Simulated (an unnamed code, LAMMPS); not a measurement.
# Convergence of a linear-scaling basis for amorphous carbon (160 atoms)

Wanted: errors and times of a linear-scaling basis for amorphous carbon (160 atoms). A setting counts as converged where the r.m.s. difference of forces stays under 1 % of the r.m.s. force.

Calculated with the unnamed code; Kohn-Sham DFT, PBE, PAW (set soft_2), plane waves.

### 1. The structure

The cell holds 160 atoms: 160 C. Cell: a = 12.341 Å, b = 12.341 Å, c = 12.341 Å, α = 90.0°, β = 90.0°, γ = 90.0°. 160 atoms (160 C) placed at random at 1.7 g/cm³, melted at 6000 K for 10 ps at fixed volume with the LCBOP (Los and Fasolino, Phys. Rev. B 68, 024107 (2003)). Quenched from 4800 K to 100 K at 500 K/ps and fixed volume, held 5 ps.

Before any run, some limits are plain. The quench rate of 500 K/ps is orders of magnitude faster than experiment, which tends to freeze in extra defects. The network of bonds at the start is that of the classical potential that made the cell, and needn't be the one that DFT or experiment would give. Only the Γ point is sampled, in a cell whose shortest periodic width is 12 Å.

### 2. Making the structure

A classical potential supplies the starting structure, since it reaches far longer times than DFT.

This step: classical MD, LCBOP (Los and Fasolino, Phys. Rev. B 68, 024107 (2003)) (LAMMPS 22 Jul 2025 - Update 4).

File in.lmp:

```
# melt-quench of C160
units metal
atom_style atomic
boundary p p p
region box block 0 12.3406 0 12.3406 0 12.3406
create_box 1 box
mass 1 12.0110   # C
create_atoms 1 random 160 74462 NULL overlap 1.64 maxtry 2000
pair_style lcbop
pair_coeff * * C.lcbop C
neigh_modify delay 0 every 1 check yes
thermo_style custom step time temp pe press density
thermo_modify norm yes
timestep 0.0005
thermo 100
min_style cg
minimize 1e-4 1e-4 200 2000
reset_timestep 0
velocity all create 6000 74463 mom yes dist gaussian
fix lim all nve/limit 0.05
fix lan all langevin 6000 6000 0.05 74464 zero yes
thermo 500
run 1000 post no
unfix lim
unfix lan
thermo 3333
fix md all nvt temp 6000 6000 0.05
run 20000 post no
unfix md
thermo 2000
fix md all nvt temp 6000 4800 0.05
run 6000 post no
unfix md
compute msd all msd com yes
# [... 8 lines left out ...]
fix md all nvt temp 4800 100 0.05
run 18800 post no
unfix md
thermo 5000
fix md all nvt temp 100 100 0.05
run 10000 post no
unfix md
write_dump all custom glass.dump id type xs ys zs modify sort id
```

The run is started by

```
lmp -in in.lmp -log none -nocite
```

Numbers of over 12 decimals in the logs are rounded to 6 here.

The log of the run:

```text
LAMMPS (22 Jul 2025 - Update 4)
Created orthogonal box = (0 0 0) to (12.3406 12.3406 12.3406)
Created 160 atoms
   Step          Time           Temp          PotEng         Press         Density
         0   0              0             -1.7525836     -292978.39      1.6980066
        64   0.032          0             -5.4211204      38070.064      1.6980066
Minimization stats:
  Stopping criterion = energy tolerance
  Energy initial, next-to-last, final =
       -1.752583635562   -5.4206267197654  -5.42112042296631
  Force two-norm initial, final = 135.49143 3.1344417
  Iterations, force evaluations = 64 99
   Step          Time           Temp          PotEng         Press         Density
         0   0              6000          -5.4211204      108154.77      1.6980066
       500   0.25           6323.6233     -5.6169688     -18810.226      1.6980066
      1000   0.5            6012.6464     -5.7239645      37438.409      1.6980066
   Step          Time           Temp          PotEng         Press         Density
      1000   0.5            6012.6464     -5.7239645      37443.257      1.6980066
      3333   1.6665         5480.6069     -5.8521874      16158.546      1.6980066
      6666   3.333          6480.2706     -5.9621316     -29903.026      1.6980066
      9999   4.9995         5785.6988     -5.9359065     -31057.849      1.6980066
     13332   6.666          5017.5197     -5.9869355     -26732.333      1.6980066
     16665   8.3325         5939.2914     -5.8846428     -45553.809      1.6980066
     19998   9.999          5869.8145     -5.7890809     -19187.776      1.6980066
[... 1 line left out ...]
   Step          Time           Temp          PotEng         Press         Density
[... 5 lines left out ...]
   Step          Time           Temp          PotEng         Press         Density
[... 6 lines left out ...]
== T4800: mean square displacement over the hold 0.90 A^2
   Step          Time           Temp          PotEng         Press         Density
[... 12 lines left out ...]
   Step          Time           Temp          PotEng         Press         Density
     55800   27.9           128.89145     -6.84703       -117822.34      1.6980066
     60000   30             103.0087      -6.8516135     -120461.19      1.6980066
     65000   32.5           103.14553     -6.8523404     -121756.6       1.6980066
     65800   32.9           86.485585     -6.8518971     -119233.4       1.6980066
```

### 3. Plane-wave single point

The first run uses the default basis; a harder plane-wave run follows as the reference for the support functions.

File input.yaml:

```yaml
crystal:
  lattice:
    - [12.3406, 0.0, 0.0]
    - [0.0, 12.3406, 0.0]
    - [0.0, 0.0, 12.3406]
  atoms:
    - { symbol: C, position: [0.27621, 0.77974, 0.66626] }
    - { symbol: C, position: [0.73202, 0.86912, 0.03234] }
    - { symbol: C, position: [0.73884, 0.92068, 0.74209] }
    - { symbol: C, position: [0.63849, 0.97168, 0.703] }
    - { symbol: C, position: [0.88883, 0.06891, 0.4711] }
    - { symbol: C, position: [0.17582, 0.19577, 0.2608] }
    - { symbol: C, position: [0.46558, 0.36906, 0.72683] }
    - { symbol: C, position: [0.84934, 0.18331, 0.02436] }
    - { symbol: C, position: [0.35699, 0.52464, 0.02419] }
    - { symbol: C, position: [0.50807, 0.61506, 0.81477] }
    - { symbol: C, position: [0.60466, 0.15386, 0.64236] }
    - { symbol: C, position: [0.76718, 0.1659, 0.10228] }
    - { symbol: C, position: [0.7395, 0.83052, 0.92067] }
    - { symbol: C, position: [0.16726, 0.79431, 0.36136] }
    - { symbol: C, position: [0.56146, 0.2704, 0.4879] }
    - { symbol: C, position: [0.05582, 0.75769, 0.65591] }
    - { symbol: C, position: [0.93712, 0.2919, 0.85157] }
    - { symbol: C, position: [0.72099, 0.78263, 0.10966] }
    - { symbol: C, position: [0.89163, 0.71649, 0.29426] }
    - { symbol: C, position: [0.39831, 0.62813, 0.59915] }
    - { symbol: C, position: [0.35106, 0.40844, 0.00639] }
    - { symbol: C, position: [0.4277, 0.99944, 0.40063] }
    - { symbol: C, position: [0.40725, 0.4026, 0.44512] }
    - { symbol: C, position: [0.28456, 0.20434, 0.22442] }
    - { symbol: C, position: [0.42861, 0.69309, 0.78429] }
    - { symbol: C, position: [0.75753, 0.55264, 0.17576] }
    - { symbol: C, position: [0.33604, 0.44055, 0.5352] }
    - { symbol: C, position: [0.08661, 0.26968, 0.60162] }
    - { symbol: C, position: [0.09551, 0.80975, 0.97007] }
    - { symbol: C, position: [0.56776, 0.13586, 0.75757] }
    - { symbol: C, position: [0.72564, 0.45874, 0.55364] }
    - { symbol: C, position: [0.82109, 0.87818, 0.66647] }
    [... 122 atom lines left out ...]
    - { symbol: C, position: [0.36152, 0.72555, 0.28507] }
    - { symbol: C, position: [0.32494, 0.21997, 0.75712] }
    - { symbol: C, position: [0.29595, 0.35435, 0.60719] }
    - { symbol: C, position: [0.1035, 0.26679, 0.20136] }
    - { symbol: C, position: [0.36876, 0.30578, 0.68446] }
    - { symbol: C, position: [0.67639, 0.89504, 0.46783] }
kpoints:
  mp_grid: { grid: [1, 1, 1] }
hamiltonian:
  xc: pbe
scf:
  occupations: { method: gaussian, width: 0.025 }
output:
  forces: true
  stress: true
  populations: true
  dos:
    method: { smearing: { sigma: 0.1 } }
    de: 0.1
    projected: { site_lists: { C: [C] } }
  eigenvalues: true
  write_density: true
  write_potential: true
  volumetric_format: npy
  elf: true
```

The run is started by

```
dft run input.yaml --threads 4 --pin off --max-ram 15872MiB --backend cpu --events-out ev --progress --plain --runs-dir out
```

The log of the run:

```text
Engine: dft, aarch64-unknown-linux-gnu
Pseudopotentials: kind: paw
Pseudopotential: C, paw, valence charge 4, recommended cutoff 420 eV (normal), C.paw
Functional definition: PBE
  parameter kappa = 0.804
  parameter beta = 0.066725
  exchange = pbe_x(kappa = kappa, mu = beta*pi^2/3)
  correlation = pbe_c(beta = beta)
Crystal: 160 atoms, lattice volume = 1879.355 Å³
Basis set: ecut = 420 eV, 36785 PW (Γ), exchange–correlation on 180×180×180 points (8 copies of the dense FFT grid, shifted against one another)
Bands: 480, of which v1, the nominal top of the filled ones, is band 320 counted from 1 (319 counted from 0)
Symmetry: 1 space group operations
Space group: P1 (ITA 1), of the structure as read, at distance tolerance 1.2e-4 Å
k-points: 1
Non-local potential: C, projectors of the file, l = 0: 2, l = 1: 2, l = 2: 1
PAW form: soft (Blöchl's): semilocal exchange-correlation on the pseudo side does not see the compensation charge
PAW one-centre angular grid: C, 110 points (default); XC on 64 Gauss nodes
Initial density: superposition of atomic densities (neutral atoms: chi_scale 0, normalization atom), corrected by the library's trained network
Initial wavefunctions: pseudopotential atomic-orbital guess
Functional: x = pbe(κ = 0.804, μ = 0.219515), c = pbe(β = 0.066725)
SCF iter   1: F=—  HF=-39992.185352 eV  |F-HF|=—  |Δ(HF+E_count)|=         —  Δρ=1.39e-2  dr2=1.10e1  ethr=1.77e-3  ⟨swp⟩=6.0  Hψ=2117  notcnv=0  defer=99
preconditioner: auto → LDOS  [insulator: Δε(μ)=0.029 eV  Ē_g=13.266 eV  σ=0.025 eV  W_gap=0.59  n_scr=388 (ndim 8)  ℏωp=21.7 eV  f_vac=0.179  D(μ)=66.90/eV (n_scr^D=484)  ε∞_Penn≈3.7  β→1.0]
SCF iter   2: F=—  HF=-39991.351659 eV  |F-HF|=—  |Δ(HF+E_count)|=   8.34e-1  Δρ=6.45e-3  dr2=1.54e0  ethr=1.72e-3  ⟨swp⟩=2.0  Hψ=561  notcnv=0  defer=149
SCF iter   3: F=—  HF=-39991.229940 eV  |F-HF|=—  |Δ(HF+E_count)|=   1.22e-1  Δρ=2.22e-3  dr2=1.57e-1  ethr=2.41e-4  ⟨swp⟩=2.0  Hψ=575  notcnv=0  defer=149
SCF iter   4: F=—  HF=-39991.217521 eV  |F-HF|=—  |Δ(HF+E_count)|=   1.24e-2  Δρ=8.74e-4  dr2=2.58e-2  ethr=2.45e-5  ⟨swp⟩=2.0  Hψ=630  notcnv=0  defer=149
SCF iter   5: F=—  HF=-39991.215585 eV  |F-HF|=—  |Δ(HF+E_count)|=   1.94e-3  Δρ=3.79e-4  dr2=5.20e-3  ethr=4.03e-6  ⟨swp⟩=2.0  Hψ=424  notcnv=0  defer=149
SCF iter   6: F=—  HF=-39991.215363 eV  |F-HF|=—  |Δ(HF+E_count)|=   2.23e-4  Δρ=1.92e-4  dr2=1.16e-3  ethr=8.13e-7  ⟨swp⟩=2.0  Hψ=565  notcnv=0  defer=149
SCF iter   7: F=—  HF=-39991.215310 eV  |F-HF|=—  |Δ(HF+E_count)|=   5.31e-5  Δρ=8.71e-5  dr2=2.42e-4  ethr=1.82e-7  ⟨swp⟩=2.0  Hψ=617  notcnv=0  defer=149
SCF iter   8: F=—  HF=-39991.215321 eV  |F-HF|=—  |Δ(HF+E_count)|=   1.09e-5  Δρ=3.86e-5  dr2=4.72e-5  ethr=3.78e-8  ⟨swp⟩=2.0  Hψ=415  notcnv=0  defer=149
SCF iter   9: F=—  HF=-39991.218969 eV  |F-HF|=—  |Δ(HF+E_count)|=   3.65e-3  Δρ=2.16e-5  dr2=1.55e-5  ethr=7.38e-9  ⟨swp⟩=2.0  Hψ=561  notcnv=0  defer=149
SCF iter  10: F=—  HF=-39991.218968 eV  |F-HF|=—  |Δ(HF+E_count)|=   4.11e-7  Δρ=1.20e-5  dr2=4.76e-6  ethr=2.43e-9  ⟨swp⟩=2.0  Hψ=414  notcnv=0  defer=149
SCF iter  11: F=—  HF=-39991.218968 eV  |F-HF|=—  |Δ(HF+E_count)|=   1.44e-7  Δρ=6.41e-6  dr2=1.35e-6  ethr=7.44e-10  ⟨swp⟩=2.0  Hψ=564  notcnv=0  defer=149
SCF iter  12: F=—  HF=-39991.218968 eV  |F-HF|=—  |Δ(HF+E_count)|=   4.15e-8  Δρ=2.94e-6  dr2=2.78e-7  ethr=2.12e-10  ⟨swp⟩=2.0  Hψ=383  notcnv=0  defer=149
SCF iter  13: F=-39991.218968 eV  HF=-39991.218968 eV  |F-HF|=5.01e-8  |Δ(HF+E_count)|=  5.38e-10  Δρ=1.40e-6  dr2=6.48e-8  ethr=1.56e-11  ⟨swp⟩=27.0  Hψ=4552  notcnv=0
SCF 1 converged in 13 iterations: F = -39991.218968 eV  dr2 = 6.48e-8
  greatest PAW one-centre occupation: 0.688 electrons in one spin orbital (limit 2), on the C atom at site 43 (counted from 0), in its partial waves of l = 0
WARN: The input density's exchange-correlation potential varies sharply where the density is thin. Do not read a vacuum level from v_tot or v_xc, or from such a field of the output density. On a cell that repeats whose density bears no net charge and no dipole along the vacuum's axis use v_es (v_loc + v_h of the components); [...]
SCF converged after 13 iterations
Free energy (F): -39991.218968 eV
Harris-Foulkes:  -39991.218968 eV  (|F-HF|=5.01e-8)
Internal energy: -39991.199350 eV  (E = F + TS)
E sigma→0 (E₀):  -39991.209159 eV
Entropy (-TS):   -0.019618 eV (-0.123 meV/atom)
Fermi energy:    3.909451 eV
--- Per-component energies (eV) ---
  E_band       = -2889.386647
  E_kinetic    = 14077.365613
  E_local      = -39610.372810  (includes V_loc(G=0)·N_el)
  E_nonlocal   = 4302.877753
  E_hartree    = 14333.711176
  E_xc         = -7521.812747
  E_vxc        = -9300.768382  (∫ρ·V_xc dr)
  E_paw        = -15844.756735  (= ΣΔE_a)
  E_vpaw       = -1025.913051  (= ΣTr[D̂ρ^β])
  E_aug_tail   = 0.001138  (compensation charges beyond the density's cutoff)
  E_ewald      = -9728.212738
  E_smearing   = -0.019618  (= −TS)
  E_closure    = 0.000000  (closes the sum)
  Σ components = -39991.218968   (vs F -39991.218968, Δ=0.00e0)
--- Forces (eV/Å), atoms counted from 1 ---
  atom   1  C     -0.57808212    -0.11962958     0.10437782
  atom   2  C      0.73841876     0.48673741     0.41055124
  atom   3  C     -2.23832886     1.54503780    -2.58255753
  atom   4  C      1.13091736     0.34685380     0.17029131
  atom   5  C     -2.81620289    -0.12594864    -0.18087705
  atom   6  C      0.68334223    -1.48528448     0.04140792
  atom   7  C     -0.26603659     0.45761474     0.43890206
  atom   8  C      1.85683910     1.27668309    -0.94926163
  atom   9  C     -0.81375508     0.47583964    -1.39404490
  atom  10  C      0.51352508    -0.65492946    -1.50721887
  atom  11  C      0.79520395     0.81083818    -0.00528218
  atom  12  C     -1.12262934     0.71715125     1.96807146
  atom  13  C     -0.41413139     0.22814367     0.27124656
  atom  14  C      0.37099564     0.09999005    -0.19436430
[...]
atom 159  C     -0.54893071    -0.46209209    -0.18017202
  atom 160  C      2.06774750    -1.85463547     1.15015500
  max |Σ_I F_I| component: 3.35e-5 eV/Å
--- Stress (GPa, compression-positive) ---
      -12.216819       0.372465      -0.507930
        0.372464     -12.994252      -1.319769
       -0.507931      -1.319769      -8.570773
  P = ⅓ Tr σ = -11.2606 GPa (-112.606 kbar)
--- Band table (eV) ---
  k-point 0: bands = ["-15.2012", "-14.9172", "-14.7811", "-14.5911", [... 464 levels ...], "12.4055", "12.4518", "12.4872", "12.5000", "12.5572", "12.5748", "12.6042", "12.6261", "12.6750", "12.7038", "12.7212", "12.7823"]
--- Löwdin populations: 160 sites ---
  site symbol       q [e]
     0      C      3.9453
     1      C      3.9508
     2      C      3.9732
[...]
159      C      3.9777
  spilling = 0.009897 (of n_electrons = 640.000000)
```

The job ended after 60 s (4 threads of Arm Neoverse V1, shared host; peak memory 2.6 GiB).

The program notes that the exchange-correlation potential is rough where the density is thin.

The run gave:

- free energy: -39991.2190 eV
- free energy per atom: -249.9451 eV/atom
- SCF cycles: 13
- pressure: -11.26 GPa
- r.m.s. force component: 1.438 eV/Å
- longest force: 5.795 eV/Å
- Fermi energy: 3.909 eV
- levels partly filled by over 2 per cent: 3
- spilling of the projection: 0.009897

The r.m.s. force component of 1.4 eV/Å and the pressure of -11 GPa set the scale for the differences below.

### 4. Plane waves at 750 eV (750 eV)

A harder cutoff gives the support functions a reference with less basis error.

input.yaml, the sections that differ from step 3:

```yaml
output:
  forces: true
  eigenvalues: true
basis:
  ecutwfc: "750 eV"
# crystal, kpoints, hamiltonian, scf: as in step 3
```

The log of the run:

```text
[...]
Crystal: 160 atoms, lattice volume = 1879.355 Å³
Basis set: ecut = 750 eV, 87655 PW (Γ), exchange–correlation on 240×240×240 points (8 copies of the dense FFT grid, shifted against one another)
Bands: 480, of which v1, the nominal top of the filled ones, is band 320 counted from 1 (319 counted from 0)
Symmetry: 1 space group operations
[...]
k-points: 1
[...]
SCF iter   1: F=—  HF=-39992.745964 eV  |F-HF|=—  |Δ(HF+E_count)|=         —  Δρ=1.39e-2  dr2=1.10e1  ethr=1.77e-3  ⟨swp⟩=6.0  Hψ=2117  notcnv=0  defer=98
[...]
SCF iter   3: F=—  HF=-39991.780496 eV  |F-HF|=—  |Δ(HF+E_count)|=   1.47e-1  Δρ=2.23e-3  dr2=1.58e-1  ethr=2.41e-4  ⟨swp⟩=2.0  Hψ=575  notcnv=0  defer=40
automatic band count: iteration 3 solves 371 bands in place of 480: the levels show a gap, and the empty bands left out lie too high to hold charge; the band table lists the bands solved (type scf.n_extra_bands for more)
SCF iter   4: F=—  HF=-39991.766725 eV  |F-HF|=—  |Δ(HF+E_count)|=   1.38e-2  Δρ=8.77e-4  dr2=2.59e-2  ethr=2.46e-5  ⟨swp⟩=2.0  Hψ=630  notcnv=0  defer=40
SCF iter   5: F=—  HF=-39991.764537 eV  |F-HF|=—  |Δ(HF+E_count)|=   2.19e-3  Δρ=3.86e-4  dr2=5.33e-3  ethr=4.05e-6  ⟨swp⟩=3.0  Hψ=715  notcnv=0  defer=40
[...]
SCF iter  12: F=—  HF=-39991.764149 eV  |F-HF|=—  |Δ(HF+E_count)|=   6.90e-8  Δρ=2.92e-6  dr2=2.69e-7  ethr=2.05e-10  ⟨swp⟩=2.0  Hψ=563  notcnv=0  defer=40
SCF iter  13: F=-39991.764149 eV  HF=-39991.764149 eV  |F-HF|=5.95e-8  |Δ(HF+E_count)|=   1.01e-8  Δρ=1.49e-6  dr2=7.39e-8  ethr=1.56e-11  ⟨swp⟩=11.0  Hψ=1397  notcnv=0
SCF 1 converged in 13 iterations: F = -39991.764149 eV  dr2 = 7.39e-8
[...]
SCF converged after 13 iterations
Free energy (F): -39991.764149 eV
[...]
Internal energy: -39991.744520 eV  (E = F + TS)
E sigma→0 (E₀):  -39991.754335 eV
Entropy (-TS):   -0.019629 eV (-0.123 meV/atom)
Fermi energy:    3.908935 eV
[...]
Σ components = -39991.764149   (vs F -39991.764149, Δ=0.00e0)
--- Forces (eV/Å), atoms counted from 1 ---
  atom   1  C     -0.57796593    -0.12107276     0.10370943
  atom   2  C      0.73839538     0.48766158     0.41260575
  atom   3  C     -2.23785886     1.54517871    -2.58205122
  atom   4  C      1.13239732     0.34562939     0.17023126
[...]
atom 160  C      2.06830233    -1.85376894     1.14954961
  max |Σ_I F_I| component: 1.91e-5 eV/Å
--- Band table (eV) ---
[...]
```

Run time: 68 s. Hardware: 4 threads; peak memory 5.3 GiB; 4.5 min of CPU time.

Forces differ from the reference by 0.93 meV/Å r.m.s., 0.064 % of their size, well within a tolerance of 1 %; the energy by -3.4 meV/atom.

[end of part 1 of 4]

[Logs are printed without paths, hosts, clocks, repeated set-up lines and the standing remarks that a program may print on its own settings, such as how far it seeks lower states.]

[Hosts, paths, dates, database ids (printed as entryN), source tags and the programs' standing remarks are cut or masked in the printed files.]
